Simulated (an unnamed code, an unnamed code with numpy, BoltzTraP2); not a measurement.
# Carriers in MgI2, part 3 of 3

Aim: where do the bands of MgI2 have their extrema, how heavy are electrons and holes, and what Seebeck coefficient follows?

unnamed code; DFT LDA, scalar-relativistic, plane waves, PAW.

So far. Step 7 (Effective masses): The refined gap is 3.374 eV, 27 meV under the value on the ground-state mesh, which misses an extremum. Spin–orbit coupling is left out, and with these heavy atoms it can move the edges and change the masses. Step 8 (Boltzmann transport at constant relaxation time): The thermal density-of-states mass of electrons, 2.0 mₑ, agrees with 1.8 mₑ from the curvature and the valley count.

The database entry behind the starting cell has ideal inner coordinates that were not refined, so it need not match the best structure at ambient conditions.

## Step 9: The same bands in BoltzTraP2

A public code on the same bands checks the own sums.

This step: DFT LDA, scalar-relativistic, plane waves, PAW; rigid bands, constant relaxation time (BoltzTraP2 26.3.1).

Started as:

```bash
btp2 -vv -n 2 interpolate -m 8 -e -0.13 -E 0.13 boltztrap.boltztrap
btp2 -vv -n 2 integrate interpolation.bt2 250:800:250
```

Numbers of over 12 decimals in the logs are rounded to 6 here.

Log:

```text
[... loader messages cut ...]
INFO    │ successfully loaded a VASP calculation
INFO    │ Fermi energy: 0.234998
INFO    │ Number of independent second-order linear response tensors: 2
INFO    │ Nvalence (before BANDANA) = 44.0
INFO    │ BANDANA output
INFO    │ 17 0.052081 0.155377 True
INFO    │ 18 0.067897 0.158300 True
INFO    │ 19 0.089598 0.169397 True
INFO    │ 20 0.117877 0.169397 True
INFO    │ 21 0.127447 0.172573 True
INFO    │ 22 0.297425 0.348093 True
INFO    │ 23 0.341829 0.444839 True
INFO    │ Nvalence (after BANDANA chops off low and high lying bands) = 10.0
INFO    │ there are 266 irreducible k points in the input
INFO    │ 2128 irreducible k points have been requested
INFO    │ 12 unique rotations
INFO    │ 25536 total k points in the sphere
INFO    │ 2265 irreducible k points have been generated
INFO    │ the interpolation took 0.22 s
INFO    │ about to save the results to <dir>
INFO    │ saving the results took 0.0728 s
INFO    │ successfully loaded a BT2 calculation
INFO    │ Fermi energy: 0.234998
INFO    │ sucessfully loaded interpolation.bt2
INFO    │ rebuilding the bands took 0.289 s
INFO    │ computing the DOS took 0.121 s
INFO    │ smoothing the DOS took 0.000462 s
INFO    │ Temperatures: [250. 500. 750.]
INFO    │ Fermi level from DFT: 0.234998
INFO    │ Refined Fermi level: 0.234548
INFO    │ Intrinsic chemical potential for each T: [0.23454795 0.23454795 0.23454795]
INFO    │ Chemical potentials: [0.07411834 0.07451397 0.07490961 0.07530524 0.07570087 0.07609651
INFO    │  ...
INFO    │ computing the FD moments took 0.177 s
INFO    │ trace output file: interpolation.trace
INFO    │ conductivity/seebeck output file: interpolation.condtens
INFO    │ Hall coefficient output file: interpolation.halltens
INFO    │ JSON output file: interpolation.btj
```

Wall time 3.5 s (2 threads of AMD EPYC 9R45, shared host); peak memory 0.65 GiB.

Resolved: 1.6 or more steps of the interpolation mesh to the thermal or Fermi wavevector, and some 400 points in the thermal shell; interpolated between the rows of .condtens and .halltens to the stated doping; y agrees with x. Transport, by row:

```
T (K)  doping (cm^-3, + holes)  mu - E_VBM (eV)  S x (uV/K)  S z (uV/K)  sigma/tau x (1/(Ω m s))  sigma/tau z (1/(Ω m s))  kappa_e/tau x (W/(m K s))  kappa_e/tau z (W/(m K s))  R_H xyz, B along z (cm³/C)  resolved by the mesh
  250                 -1.00e21            3.547       -44.1         -24                  6.80e19                  7.86e18                    3.87e14                    4.68e13                    -0.00518                    no
  250                 -3.00e20             3.45      -104.7       -72.6                  2.17e19                  4.13e18                    1.13e14                    1.90e13                     -0.0167                    no
  250                 -1.00e20            3.402      -180.2      -143.2                  7.21e18                  1.74e18                    3.60e13                    7.14e12                     -0.0511                    no
  250                 -3.00e19            3.366      -271.4      -236.6                  2.18e18                  5.82e17                    1.08e13                    2.19e12                       -0.17                    no
  250                 -1.00e19             3.34      -362.3      -328.2                  7.27e17                  2.01e17                    3.54e12                    7.31e11                       -0.51                    no
  250                 -1.00e18            3.289      -559.3      -525.3                  7.28e16                  2.04e16                    3.50e11                    7.30e10                        -5.1                    no
  250                  1.00e18           0.0853         611       531.2                  7.88e15                  5.93e16                    6.48e10                    2.14e11                        6.84                   yes
  250                  1.00e19           0.0344       415.7       333.2                  7.94e16                  5.88e17                    6.58e11                    2.17e12                       0.685                   yes
  250                  3.00e19            0.008       327.8       240.6                  2.42e17                  1.71e18                    2.02e12                    6.65e12                       0.229                   yes
  250                  1.00e20          -0.0261       245.6       149.1                  8.47e17                  5.00e18                    7.01e12                    2.19e13                      0.0698                    no
  250                  3.00e20          -0.0662       192.6        88.8                  2.84e18                  1.10e19                    2.08e13                    5.67e13                      0.0243                   yes
  250                  1.00e21          -0.1237       128.4        57.8                  1.20e19                  2.12e19                    6.72e13                    1.23e14                     0.00731                   yes
  500                 -1.00e21            3.542       -85.8       -58.7                  6.70e19                  7.68e18                    6.73e14                    8.41e13                    -0.00523                   yes
  500                 -3.00e20             3.43      -169.5      -127.5                  2.10e19                  3.40e18                    1.91e14                    2.70e13                      -0.017                    no
  500                 -1.00e20            3.365      -256.7      -212.4                  7.09e18                  1.32e18                    6.23e13                    9.24e12                     -0.0509                   yes
  500                 -3.00e19            3.307      -357.4      -312.5                  2.13e18                  4.21e17                    1.86e13                    2.80e12                       -0.17                   yes
  500                 -1.00e19            3.257      -451.1      -406.2                  7.12e17                  1.43e17                    6.17e12                    9.34e11                      -0.509                   yes
  500                 -1.00e18            3.157      -649.1      -604.1                  7.12e16                  1.44e16                    6.15e11                    9.32e10                       -5.09                   yes
  500                  1.00e18           0.2302       768.3         645                  1.09e16                  3.32e16                    1.32e11                    2.69e11                        7.18                   yes
  500                  1.00e19           0.1305       570.5       447.4                  1.09e17                  3.30e17                    1.33e12                    2.69e12                       0.717                   yes
  500                  3.00e19           0.0821       476.8       354.5                  3.29e17                  9.70e17                    3.97e12                    8.02e12                       0.239                   yes
  500                  1.00e20           0.0269       375.8       256.9                  1.12e18                  3.04e18                    1.31e13                    2.60e13                      0.0713                   yes
  500                  3.00e20          -0.0288       286.8       178.2                  3.53e18                  7.86e18                    3.86e13                    7.23e13                      0.0235                   yes
  500                  1.00e21          -0.1037       191.1       113.3                  1.31e19                  1.91e19                    1.30e14                    1.95e14                     0.00673                   yes
  750                 -1.00e21            3.531      -115.8       -95.7                  6.53e19                  7.43e18                    8.89e14                    1.25e14                     -0.0053                   yes
  750                 -3.00e20              3.4        -209      -171.8                  2.04e19                  2.90e18                    2.55e14                    3.67e13                     -0.0173                   yes
  750                 -1.00e20            3.314      -300.1      -259.3                  6.88e18                  1.07e18                    8.37e13                    1.22e13                     -0.0516                   yes
  750                 -3.00e19            3.231      -402.5      -360.6                  2.07e18                  3.34e17                    2.50e13                    3.64e12                      -0.172                   yes
  750                 -1.00e19            3.158      -496.8      -454.6                  6.91e17                  1.13e17                    8.30e12                    1.21e12                      -0.516                   yes
  750                 -1.00e18            3.009        -695      -652.6                  6.91e16                  1.13e16                    8.28e11                    1.20e11                       -5.15                   yes
  750                  1.00e18           0.4002       822.2       721.1                  1.27e16                  2.27e16                    1.85e11                    2.88e11                        6.21                   yes
  750                  1.00e19           0.2511         624       523.2                  1.27e17                  2.26e17                    1.87e12                    2.89e12                       0.621                   yes
  750                  3.00e19           0.1795       529.5       429.5                  3.82e17                  6.73e17                    5.61e12                    8.64e12                       0.207                   yes
  750                  1.00e20           0.0996       426.2       328.9                  1.28e18                  2.18e18                    1.87e13                    2.84e13                      0.0616                   yes
  750                  3.00e20           0.0228       332.6       242.4                  3.93e18                  6.07e18                    5.65e13                    8.17e13                      0.0202                   yes
  750                  1.00e21          -0.0732       231.2         161                  1.38e19                  1.68e19                    1.94e14                    2.43e14                     0.00575                   yes
```

## Step 10: Transport again, with the gap or the interpolation changed

Another number of star functions tests whether the interpolation has settled.

This step: DFT LDA, scalar-relativistic, plane waves, PAW (unnamed code with numpy post-processing).

Mean of the diagonal. The Seebeck coefficient by n-type doping:

```
n-type doping (cm^-3)  300 K (μV/K)  600 K (μV/K)  900 K (μV/K)
               1.0e17          -770          -853          -900
               1.0e18          -572          -655          -702
               3.0e18          -477          -560          -607
               1.0e19          -374          -457          -504
               3.0e19          -282          -363          -410
               1.0e20          -186          -262          -307
               3.0e20          -108          -174          -216
               1.0e21         -47.6         -90.5          -126
```

Mean of the diagonal. The Seebeck coefficient by p-type doping:

```csv
p-type doping (cm^-3),300 K (μV/K),600 K (μV/K),900 K (μV/K)
1.0e17,823,954,1012
1.0e18,624,756,814
3.0e18,530,662,719
1.0e19,428,558,616
3.0e19,338,464,521
1.0e20,248,363,418
3.0e20,182,274,326
1.0e21,119,184,229
```

Settings: bands on 18×18×8 points, 622 star functions (2 a point), sums on 70×70×33; no shift of the gap.

For p-type 1e18 cm⁻³ at 900 K the Seebeck coefficient goes from 814 to 814 µV/K.

## Step 11: Results

* gap: 3.374 eV, indirect
* valence-band maximum: Γ
* conduction-band minimum: k = (0, 0.47, 0.32)
* electron masses (mₑ): 0.256, 0.665, 0.958
* electron valleys: 6
* hole masses (mₑ): 0.23, 6.65, 6.69
* Seebeck coefficient at 300 K, n-type 1e19 cm⁻³ (x, y, z): -387, -387, -350 µV/K
* Seebeck coefficient at 300 K, p-type 1e19 cm⁻³ (x, y, z): 462, 462, 358 µV/K

In words: MgI2 has an indirect gap of 3.37 eV at this level, from Γ to k = (0, 0.47, 0.32), with conductivity masses of 0.47 mₑ (from the curvature) for electrons and 0.65 mₑ for holes. The conduction valley is strongly anisotropic: its heaviest mass is 3.7 times its lightest. A second conduction valley lies only 0.134 eV higher and fills at high doping or temperature. At 1e20 cm⁻³ and 300 K the power factor over τ is larger for electrons, by a factor of 2.2; equal relaxation times are assumed, which favours heavy bands. Between 1e17 and 1e18 cm⁻³ the Seebeck coefficient of holes falls by 198 µV/K, the (k/e) ln 10 = 198 µV/K a decade of a non-degenerate gas. Holes in wide-gap halides tend to trap themselves and hop, and such crystals are hard to dope, so the p-type rows are formal. The order of the valleys is fragile: by their volume potentials in LDA the Γ valley drops below the k = (0, 0.47, 0.32) valley at a volume change of about +4.9 %. Semilocal functionals usually give gaps that are too small, and light masses that are too light along with them. Spin–orbit coupling is left out, which can shift and split bands of the heavier elements. If the crystal is layered, the relaxed spacing and all that follows from it lack the dispersion forces that bind the layers.

[Launcher and loader lines and one remark on files are left out of these logs.]

[Logs are printed without paths, hosts, clocks, repeated set-up lines and the standing remarks that a program may print on its own settings, such as how far it seeks lower states.]

[Hosts, paths, dates, database ids (printed as entryN), source tags and the programs' standing remarks are cut or masked in the printed files.]
